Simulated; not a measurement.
# CrTe2: which magnetic order is lowest

A self-consistent run ends on one state, which hangs on the start. Several orders of CrTe2 are therefore started and their energies compared.

Program: an electronic-structure code. Level of theory: PBEsol with U = 3.5 eV on Cr d; plane-wave spin-polarised DFT, collinear, default PAW files, self-consistent single point. Results are calculated unless marked as measured.

### Step 1. Starting point

The structure is trigonal, space group P-3m1 (No. 164). Conventional cell: a = 3.863 Å, b = 3.863 Å, c = 6.200 Å, α = 90.00°, β = 90.00°, γ = 120.00°. Cr has 6 Te at 2.71 Å nearest. Nearest to Te lie 3 Cr at 2.71 Å. Farther neighbours and most contacts between anions are not listed.

### Step 2. Run 1 (ferro +)

A self-consistent run from these starting moments shows which magnetic state they lead to.

All moments start parallel, the simplest order.

The input, input.yaml:

```yaml
crystal:
  lattice:
    - [3.8632595901, 0.0, 0.0]
    - [-1.9316297951, 3.3456809465, 0.0]
    - [0.0, 0.0, 6.1995532122]
  atoms:
    - { symbol: Cr, position: [0.0, 0.0, 0.5], spin: 3.0 }
    - { symbol: Te, position: [0.33333333, 0.66666667, 0.25212453] }
    - { symbol: Te, position: [0.66666667, 0.33333333, 0.74787547] }
magnetization:
  spin_polarized: true
kpoints:
  mp_grid: { grid: [10, 10, 6] }
hamiltonian:
  xc: pbesol
  hubbard: { sites: [{ species: Cr, l: d, u_eff: 3.5 }] }
scf:
  occupations: { method: fermi_dirac, width: 0.1 }
checkpoint:
  write: ground.run
  compress: false
  write_wavefunctions: false
  write_every: 100000
output:
  write_density: true
  write_potential: true
  elf: true
  volumetric_format: npy
```

The run is started by

```sh
dft run input.yaml --threads 4 --pin off --max-ram 8192MiB --backend cpu --events-out ev --progress --plain --runs-dir out
```

Numbers of over 12 decimals in the logs are rounded to 6 here.

The program printed:

```text
Cr: projections on atomic orbitals take those of the free atom [Ne] 3s2 3p6 3d5 4s1, of charge +0.00 (hamiltonian.pseudopotentials.projection_atoms); the dataset's partial waves leave at most 7.0e-7 of an orbital's norm unspanned inside its sphere
Te: projections on atomic orbitals take those of the free atom [Kr] 4d10 5s2 5p4, of charge +0.00 (hamiltonian.pseudopotentials.projection_atoms); the dataset's partial waves leave at most 7.8e-6 of an orbital's norm unspanned inside its sphere
Engine: dft, x86_64-unknown-linux-gnu
Pseudopotentials: kind: paw
Pseudopotential: Cr, paw, valence charge 14, recommended cutoff 420 eV (normal), Cr.paw
Pseudopotential: Te, paw, valence charge 16, recommended cutoff 420 eV (normal), Te.paw
Functional definition: PBEsol
  exchange = pbesol_x
  correlation = pbesol_c
Crystal: 3 atoms, lattice volume = 80.131 Å³
Basis set: ecut = 420 eV, 1557 PW (Γ)
Bands: 30, of which v1, the nominal top of the filled ones, is band 23 counted from 1 (22 counted from 0)
Symmetry: 12 space group operations
Space group: P-3m1 (ITA 164), of the structure as read, at distance tolerance 4.3e-5 Å
Magnetic group: BNS 164.85 (UNI 1315), of the structure as read, at distance tolerance 4.3e-5 Å
k-points: 72 of 600
Non-local potential: Cr, projectors of the file, l = 0: 3, l = 1: 2, l = 2: 3, l = 3: 1
Non-local potential: Te, projectors of the file, l = 0: 2, l = 1: 2, l = 2: 2, l = 3: 2
PAW form: soft (Blöchl's): semilocal exchange-correlation on the pseudo side does not see the compensation charge
PAW frozen core: Cr, regenerated for the run's functional, and the local potential with it (the file was generated under x = pbe(κ = 0.804, μ = 0.219515), c = pbe(β = 0.066725))
PAW frozen core: Te, regenerated for the run's functional, and the local potential with it (the file was generated under x = pbe(κ = 0.804, μ = 0.219515), c = pbe(β = 0.066725))
PAW one-centre angular grid: Cr, 590 points (default); XC on 64 Gauss nodes
PAW one-centre angular grid: Te, 590 points (default); XC on 64 Gauss nodes
Initial density: superposition of atomic densities (chi_scale 0.1, normalization cell)
Starting moments: Σ|m| = 3 μB on 1 of 3 sites
Initial wavefunctions: pseudopotential atomic-orbital guess
Functional: x = pbesol(κ = 0.804, μ = 0.123457), c = pbesol(β = 0.046)
SCF iter   1: F=—  HF=-17150.841399 eV  |F-HF|=—  |Δ(HF+E_count)|=         —  Δρ=7.04e-2 (↑7.04e-2 ↓3.24e-2)  dr2=9.01e0  dr2_m=5.24e-1  M=2.316 μB ∫|m|=3.474 μB  β_m=0.30  ethr=3.10e-3  ⟨swp⟩=6.2  Hψ=18184  notcnv=0
preconditioner: auto → Kerker (q_TF=auto, 2.487 Å⁻¹)  [metal: Δε(μ)=0.017 eV  Ē_g=8.614 eV  σ=0.100 eV  W_gap=0.04  n_scr=22 (ndim 8)  ℏωp=17.6 eV  f_vac=0.011  D(μ)=2.30/eV (n_scr^D=22)]
spin=Collinear: Kerker preconditioning applied to the charge; magnetization (m = ρ↑ − ρ↓) channel mixes plain (no charge-response kernel on spin).
SCF iter   2: F=—  HF=-17150.126949 eV  |F-HF|=—  |Δ(HF+E_count)|=   7.14e-1  Δρ=2.08e-2 (↑2.08e-2 ↓1.84e-2)  dr2=4.17e-1  dr2_m=2.11e-1  M=2.877 μB ∫|m|=4.108 μB  β_m=1.00  ethr=3.10e-3  ⟨swp⟩=3.0  Hψ=10078  notcnv=0  defer=177
SCF iter   3: F=—  HF=-17150.326449 eV  |F-HF|=—  |Δ(HF+E_count)|=   2.00e-1  Δρ=7.70e-3 (↑7.70e-3 ↓7.16e-3)  dr2=2.34e-1  dr2_m=5.01e-3  M=2.821 μB ∫|m|=4.340 μB  β_m=1.00  ethr=9.07e-4  ⟨swp⟩=2.2  Hψ=6481  notcnv=0  defer=177
SCF iter   4: F=—  HF=-17150.386881 eV  |F-HF|=—  |Δ(HF+E_count)|=   6.04e-2  Δρ=4.50e-3 (↑4.50e-3 ↓2.89e-3)  dr2=3.86e-2  dr2_m=1.04e-3  M=2.795 μB ∫|m|=4.401 μB  β_m=0.30  ethr=5.09e-4  ⟨swp⟩=2.2  Hψ=8240  notcnv=0  defer=177
Mixer restart at iter 4: flushing history
spin-set hold released at iteration 4 (site moments contracting): the magnetisation degrees of freedom join the quasi-Newton model from the next iteration; the mixer history was flushed
SCF iter   5: F=—  HF=-17150.435885 eV  |F-HF|=—  |Δ(HF+E_count)|=   4.90e-2  Δρ=2.82e-3 (↑2.82e-3 ↓1.31e-3)  dr2=2.76e-2  dr2_m=2.09e-3  M=2.824 μB ∫|m|=4.443 μB  β_m=0.50  ethr=8.39e-5  ⟨swp⟩=2.0  Hψ=8103  notcnv=0  defer=177
SCF iter   6: F=—  HF=-17150.480339 eV  |F-HF|=—  |Δ(HF+E_count)|=   4.45e-2  Δρ=1.93e-3 (↑1.93e-3 ↓9.01e-4)  dr2=1.56e-2  dr2_m=9.61e-4  M=2.830 μB ∫|m|=4.453 μB  β_m=0.75  ethr=6.00e-5  ⟨swp⟩=1.1  Hψ=4552  notcnv=0  defer=177
SCF iter   7: F=—  HF=-17150.496311 eV  |F-HF|=—  |Δ(HF+E_count)|=   1.60e-2  Δρ=6.44e-4 (↑6.44e-4 ↓4.12e-4)  dr2=1.95e-3  dr2_m=2.13e-5  M=2.833 μB ∫|m|=4.457 μB  β_m=0.88  ethr=3.40e-5  ⟨swp⟩=1.6  Hψ=4910  notcnv=0  defer=177
SCF iter   8: F=—  HF=-17150.496256 eV  |F-HF|=—  |Δ(HF+E_count)|=   5.43e-5  Δρ=1.72e-4 (↑1.72e-4 ↓1.37e-4)  dr2=2.66e-4  dr2_m=2.87e-6  M=2.835 μB ∫|m|=4.454 μB  β_m=0.90  ethr=4.23e-6  ⟨swp⟩=2.0  Hψ=5075  notcnv=0  defer=177
SCF iter   9: F=—  HF=-17150.496281 eV  |F-HF|=—  |Δ(HF+E_count)|=   2.42e-5  Δρ=3.40e-4 (↑3.40e-4 ↓1.46e-4)  dr2=2.97e-4  dr2_m=8.37e-6  M=2.836 μB ∫|m|=4.455 μB  β_m=0.95  ethr=5.78e-7  ⟨swp⟩=2.5  Hψ=6422  notcnv=0  defer=177
[...]
SCF 1 converged in 13 iterations: F = -17150.496259 eV  dr2 = 1.12e-8
  greatest PAW one-centre occupation: 1.000 electrons in one spin orbital (limit 2), on the Cr atom at site 0 (counted from 0), in its partial waves of l = 0
Symmetry: 4 space group operations
k-points: 172 of 600
Initial density: read from a saved state, or passed on in memory by an earlier SCF of this step, an earlier step, the calling program or the single point that the run made first
Starting moments: Σ|m| = 3 μB on 1 of 3 sites; this step starts from the density that it was given
[...]
preconditioner: auto → Kerker (q_TF=auto, 2.487 Å⁻¹)  [metal: Δε(μ)=0.011 eV  Ē_g=8.669 eV  σ=0.100 eV  W_gap=0.03  n_scr=22 (ndim 8)  ℏωp=17.6 eV  f_vac=0.019  D(μ)=1.37/eV (n_scr^D=2)]
spin=Collinear: Kerker preconditioning applied to the charge; magnetization (m = ρ↑ − ρ↓) channel mixes plain (no charge-response kernel on spin).
[...]
SCF iter   5: F=—  HF=-17150.496259 eV  |F-HF|=—  |Δ(HF+E_count)|=   1.76e-5  Δρ=2.78e-5 (↑2.78e-5 ↓1.89e-5)  dr2=4.20e-7  dr2_m=2.76e-7  M=2.835 μB ∫|m|=4.452 μB  ethr=1.49e-7  ⟨swp⟩=1.0  Hψ=22016  notcnv=0
SCF iter   6: F=-17150.496259 eV  HF=-17150.496259 eV  |F-HF|=2.51e-10  |Δ(HF+E_count)|=   5.21e-7  Δρ=1.68e-6 (↑1.68e-6 ↓1.45e-6)  dr2=1.56e-9  dr2_m=1.18e-9  M=2.835 μB ∫|m|=4.453 μB  ethr=2.17e-10  ⟨swp⟩=1.2  Hψ=27387  notcnv=0
SCF iter   7: F=-17150.496259 eV  HF=-17150.496259 eV  |F-HF|=2.98e-10  |Δ(HF+E_count)|=  7.28e-11  Δρ=1.69e-6 (↑1.69e-6 ↓1.45e-6)  dr2=1.52e-9  dr2_m=1.20e-9  M=2.835 μB ∫|m|=4.453 μB  ethr=3.38e-12  ⟨swp⟩=1.1  Hψ=39930  notcnv=0
SCF 2 converged in 7 iterations: F = -17150.496259 eV  dr2 = 1.52e-9
SCF iter   1: F=—  HF=-17149.906023 eV  |F-HF|=—  |Δ(HF+E_count)|=         —  Δρ=1.83e-2 (↑1.83e-2 ↓4.62e-4)  dr2=2.70e-1  dr2_m=6.21e-2  M=2.780 μB ∫|m|=4.159 μB  ethr=2.17e-6  ⟨swp⟩=1.1  Hψ=70825  notcnv=0
preconditioner: auto → Kerker (q_TF=auto, 2.487 Å⁻¹)  [metal: Δε(μ)=0.001 eV  Ē_g=8.669 eV  σ=0.100 eV  W_gap=0.00  n_scr=22 (ndim 8)  ℏωp=17.6 eV  f_vac=0.019  D(μ)=1.40/eV (n_scr^D=2)]
spin=Collinear: Kerker preconditioning applied to the charge; magnetization (m = ρ↑ − ρ↓) channel mixes plain (no charge-response kernel on spin).
SCF iter   2: F=—  HF=-17150.503097 eV  |F-HF|=—  |Δ(HF+E_count)|=         —  Δρ=3.51e-3 (↑3.51e-3 ↓2.11e-3)  dr2=5.50e-2  dr2_m=2.19e-3  M=2.846 μB ∫|m|=4.423 μB  ethr=2.17e-6  ⟨swp⟩=1.1  Hψ=47957  notcnv=0
SCF iter   3: F=—  HF=-17150.496397 eV  |F-HF|=—  |Δ(HF+E_count)|=   6.70e-3  Δρ=1.32e-3 (↑1.32e-3 ↓2.44e-4)  dr2=2.93e-3  dr2_m=2.93e-4  M=2.839 μB ∫|m|=4.443 μB  ethr=2.17e-6  ⟨swp⟩=1.0  Hψ=30348  notcnv=0
SCF iter   4: F=—  HF=-17150.496276 eV  |F-HF|=—  |Δ(HF+E_count)|=   1.20e-4  Δρ=1.69e-4 (↑1.69e-4 ↓1.20e-4)  dr2=6.84e-5  dr2_m=1.37e-6  M=2.834 μB ∫|m|=4.449 μB  ethr=2.17e-6  ⟨swp⟩=1.0  Hψ=22896  notcnv=0
SCF iter   5: F=—  HF=-17150.496259 eV  |F-HF|=—  |Δ(HF+E_count)|=   1.75e-5  Δρ=2.68e-5 (↑2.68e-5 ↓1.87e-5)  dr2=3.99e-7  dr2_m=2.62e-7  M=2.835 μB ∫|m|=4.452 μB  ethr=1.49e-7  ⟨swp⟩=1.0  Hψ=22016  notcnv=0
SCF iter   6: F=-17150.496259 eV  HF=-17150.496259 eV  |F-HF|=5.20e-10  |Δ(HF+E_count)|=   4.96e-7  Δρ=1.61e-6 (↑1.61e-6 ↓1.42e-6)  dr2=1.35e-9  dr2_m=1.16e-9  M=2.835 μB ∫|m|=4.453 μB  ethr=2.17e-10  ⟨swp⟩=1.1  Hψ=27342  notcnv=0
SCF iter   7: F=-17150.496259 eV  HF=-17150.496259 eV  |F-HF|=5.46e-10  |Δ(HF+E_count)|=  8.00e-11  Δρ=1.62e-6 (↑1.62e-6 ↓1.42e-6)  dr2=1.32e-9  dr2_m=1.17e-9  M=2.835 μB ∫|m|=4.453 μB  ethr=2.92e-12  ⟨swp⟩=1.1  Hψ=39894  notcnv=0
SCF 3 converged in 7 iterations: F = -17150.496259 eV  dr2 = 1.32e-9
an SCF from another whole filling of 1 corrected shell (1 electron), with 8 of the crystal's symmetry operations given up (172 k-points in place of 72), reached no lower state that the run goes on to. This is no proof of a minimum. Whole fillings of corrected shells: 2 of 2 tried, 0 with no close
SCF converged after 13 iterations
Magnetization: 2.8348 μB (24.4174 up, 21.5826 down)
Absolute magnetization: 4.4576 μB (∫|ρ↑−ρ↓|, with the PAW one-centre terms)
Spin contamination: 0.5537 ħ² per cell (⟨S²⟩ above its minimum at these occupations)
Per-site moments (μB) at R_I (Å): [(3.341317, 1.117291), (-0.240146, 1.117291), (-0.240146, 1.117291)]
Free energy (F): -17150.496259 eV
Harris-Foulkes:  -17150.496259 eV  (|F-HF|=2.50e-9)
Internal energy: -17150.451182 eV  (E = F + TS)
E sigma→0 (E₀):  -17150.473721 eV
Entropy (-TS):   -0.045077 eV (-15.026 meV/atom)
Fermi energy:    9.467582 eV
--- Per-component energies (eV) ---
  E_band       = -755.318861
  E_kinetic    = 704.362354
  E_local      = -4518.394084  (includes V_loc(G=0)·N_el)
  E_nonlocal   = -529.683825
  E_hartree    = 2491.757887
  E_xc         = -383.971654
  E_vxc        = -384.049928  (∫ρ·V_xc dr)
  E_hubbard    = 1.768098  (on-site DFT+U / exact-exchange correction)
  E_vhub       = -5.126831  (the Hubbard potential's part of the band-sum identity)
  E_paw        = -10341.288442  (= ΣΔE_a)
  E_vpaw       = -1005.941205  (= ΣTr[D̂ρ^β])
  E_aug_tail   = -0.000050  (compensation charges beyond the density's cutoff)
  E_ewald      = -4575.911095
  E_core_change = 0.909630  (= ΣΔE_core)
  E_smearing   = -0.045077  (= −TS)
  E_closure    = 0.000000  (closes the sum)
  Σ components = -17150.496259   (vs F -17150.496259, Δ=0.00e0)
--- Band table (eV; the first three rows and the last of 144) ---
  k-point 0 ↑: bands = [... 19 lower, 7.2147, 7.2147, 7.4653, 10.6639, 10.6639, 11.0134, 11.9026, 11.9026, ... 3 higher]
  k-point 1 ↑: bands = [... 19 lower, 7.2141, 7.2141, 7.4941, 10.4483, 10.5865, 10.5865, 12.0085, 12.0085, ... 3 higher]
  k-point 2 ↑: bands = [... 19 lower, 7.2128, 7.2128, 7.6187, 9.3452, 10.4557, 10.4557, 12.2010, 12.2010, ... 3 higher]
  k-point 71 ↓: bands = [... 19 lower, 6.8283, 8.8798, 8.9026, 13.0916, 13.2943, 13.4727, 13.5918, 13.8969, ... 3 higher]
Occupation matrices written to <dir>
```

Wall time 2.7 min (4 threads of Intel Xeon at 2.70GHz, shared host); peak memory 2.1 GiB; 9.4 min of CPU time.

In the SCF lines HF is the Harris–Foulkes energy and dr2 the Hartree energy of the density residual, in eV; the loop may stop once dr2 is under the threshold and the program's other checks hold. Hψ counts applications of the Hamiltonian.

Site moment by atom:

| atom | site moment (μB) |
| --- | --- |
| Cr1 | 3.34 |
| Te2 | -0.24 |
| Te3 | -0.24 |

The run ends ferromagnetic, with moments up to 3.34 μB.

Spin density in the ac plane at fractional y = 0.000, with atoms of Cr within 0.2 Å of it.

Ten even steps from '_' (0.0 e/Å³) to '@' (4.7 e/Å³), each cell a mean:
```
____________________________
____________________________
____________________________
____________________________
____________________________
____________________________
____________________________
____________________________
::..______________________..
**--..__________________::==
@@**::________________..--##
##==..__________________::++
--::____________________..::
..__________________________
____________________________
____________________________
____________________________
____________________________
____________________________
____________________________
____________________________
____________________________
```
Columns run along a (3.9 Å), rows up along c (6.2 Å). Atoms in or near the plane, at fractional coordinates: Cr at (0.00, 0.50).

Valence density in the ac plane at fractional y = 0.000, with atoms of Cr within 0.2 Å of it. It is the smooth field of the valence electrons, not physical close to the nuclei.

Ten steps, logarithmic in the rise over the least value, from '_' (0 e/Å³) to '@' (21 e/Å³), each cell a mean:
```
____________________________
____________________________
__________..........________
________..............______
______......::::::....______
____........::::::......____
............::::::..........
--::::..................::--
**++--::..............::==++
%%##++::..............--**%%
@@@@**--......__......==##@@
@@%%**--..............--##%%
##**==::..............::==**
==--::..................::--
..............::............
____........::::::........__
______......::::::......____
________..............______
__________..........________
____________....____________
____________________________
____________________________
```
Columns run along a (3.9 Å), rows up along c (6.2 Å). Atoms in or near the plane, at fractional coordinates: Cr at (0.00, 0.50).

ELF in the ac plane at fractional y = 0.000, with atoms of Cr within 0.2 Å of it. It is the smooth field of the valence electrons, not physical close to the nuclei.

Values, 22 rows by 14 columns, each cell a mean:
```
0.01 0.02 0.04 0.07 0.12 0.18 0.21 0.23 0.21 0.16 0.11 0.06 0.03 0.02
0.03 0.03 0.07 0.15 0.27 0.38 0.44 0.46 0.43 0.35 0.23 0.13 0.06 0.03
0.05 0.07 0.14 0.28 0.45 0.57 0.61 0.62 0.61 0.54 0.40 0.23 0.11 0.06
0.09 0.12 0.22 0.39 0.55 0.62 0.62 0.61 0.62 0.61 0.51 0.34 0.17 0.11
0.13 0.16 0.29 0.46 0.59 0.61 0.58 0.57 0.59 0.61 0.56 0.41 0.23 0.15
0.15 0.19 0.31 0.49 0.61 0.60 0.56 0.55 0.57 0.62 0.59 0.44 0.26 0.17
0.14 0.16 0.25 0.44 0.59 0.62 0.57 0.56 0.58 0.62 0.56 0.38 0.20 0.15
0.29 0.22 0.17 0.28 0.48 0.58 0.58 0.57 0.58 0.57 0.43 0.23 0.17 0.24
0.65 0.52 0.27 0.18 0.31 0.45 0.49 0.49 0.49 0.42 0.26 0.18 0.34 0.56
0.87 0.78 0.49 0.21 0.19 0.29 0.33 0.33 0.32 0.26 0.17 0.27 0.60 0.81
0.94 0.88 0.63 0.27 0.16 0.21 0.23 0.24 0.23 0.19 0.16 0.37 0.74 0.90
0.91 0.83 0.56 0.24 0.17 0.25 0.28 0.29 0.28 0.22 0.16 0.32 0.68 0.86
0.72 0.60 0.32 0.18 0.27 0.41 0.45 0.45 0.44 0.37 0.23 0.19 0.41 0.64
0.38 0.29 0.18 0.24 0.44 0.56 0.57 0.56 0.57 0.53 0.38 0.20 0.20 0.32
0.16 0.15 0.22 0.40 0.57 0.61 0.58 0.56 0.59 0.61 0.53 0.34 0.18 0.15
0.15 0.18 0.30 0.49 0.61 0.61 0.56 0.55 0.57 0.62 0.59 0.43 0.25 0.17
0.14 0.18 0.30 0.48 0.60 0.60 0.57 0.56 0.58 0.61 0.58 0.43 0.25 0.16
0.10 0.13 0.24 0.41 0.56 0.62 0.61 0.60 0.61 0.61 0.53 0.36 0.19 0.12
0.06 0.08 0.16 0.32 0.49 0.60 0.63 0.63 0.62 0.57 0.44 0.27 0.13 0.07
0.03 0.04 0.09 0.19 0.33 0.45 0.51 0.53 0.50 0.42 0.29 0.16 0.07 0.04
0.02 0.02 0.04 0.09 0.15 0.22 0.26 0.27 0.25 0.20 0.13 0.07 0.03 0.02
0.01 0.01 0.03 0.05 0.08 0.11 0.14 0.14 0.13 0.10 0.07 0.04 0.02 0.01
```
Columns run along a (3.9 Å), rows up along c (6.2 Å). Atoms in or near the plane, at fractional coordinates: Cr at (0.00, 0.50).

(Part 1 of 2 ends here.)

[Logs and program files are shortened in this print: banners, set-up blocks, solver, clock and traceback lines can be left out without a mark of their own.]

[Logs are printed without paths, hosts, clocks, repeated set-up lines and the standing remarks that a program may print on its own settings, such as how far it seeks lower states.]

[Hosts, paths, dates, database ids (printed as entryN), source tags and the programs' standing remarks are cut or masked in the printed files.]

[Where a cell is said to come from a database of computed structures, the database is the Materials Project.]
